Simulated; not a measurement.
# Calculated records

```
! title: GdPd3 (Pm-3m): phonon-mediated transition temperature
! method: DFT PBEsol, scalar-relativistic, plane waves, PAW, the trivalent lanthanide norm-conserving with 4f in the core
! program: unnamed code
! settings of one run: cutoff 707.496 eV, 8×8×8 k-mesh, Methfessel-Paxton occupations, smearing width 0.2 eV, 12×12×12 scattering mesh, 2×2×2 q-mesh
! cost: 7 runs, 18 min in all on 4 threads of Arm Neoverse V2, shared host (the runs of this entry)
! notes: The files freeze the 4f shell of Gd into the core, so its moment is left out. The program’s warnings: mixed PAW set and pseudo functional mismatch. By the run’s own test λ is not converged in the fine mesh: it moves by 520 % between the two finest. The run’s transport test calls it not converged in the mesh; ρ(300 K) moves by 2 % in the component that moves most. μ* is a typed number, phonons are harmonic, and spin fluctuations are left out; with λ this near or under μ*(1 + 0.62 λ), the formulas give Tc only to its order of magnitude, or none.
! meshes: q 2×2×2, k 8×8×8, scattering 12×12×12
! coupling constant λ: 0.177
! log mean phonon energy ħω_log: 12.3 meV
CELL_PARAMETERS angstrom
4.06982 0.00000 0.00000
0.00000 4.06982 0.00000
0.00000 0.00000 4.06982
ATOMIC_POSITIONS crystal
Gd 0.00000 0.00000 0.00000
Pd 0.00000 0.50000 0.50000
Pd 0.50000 0.00000 0.50000
Pd 0.50000 0.50000 0.00000
```

[Logs are printed without paths, hosts, clocks, repeated set-up lines and the standing remarks that a program may print on its own settings, such as how far it seeks lower states.]

[Hosts, paths, dates, database ids (printed as entryN), source tags and the programs' standing remarks are cut or masked in the printed files.]
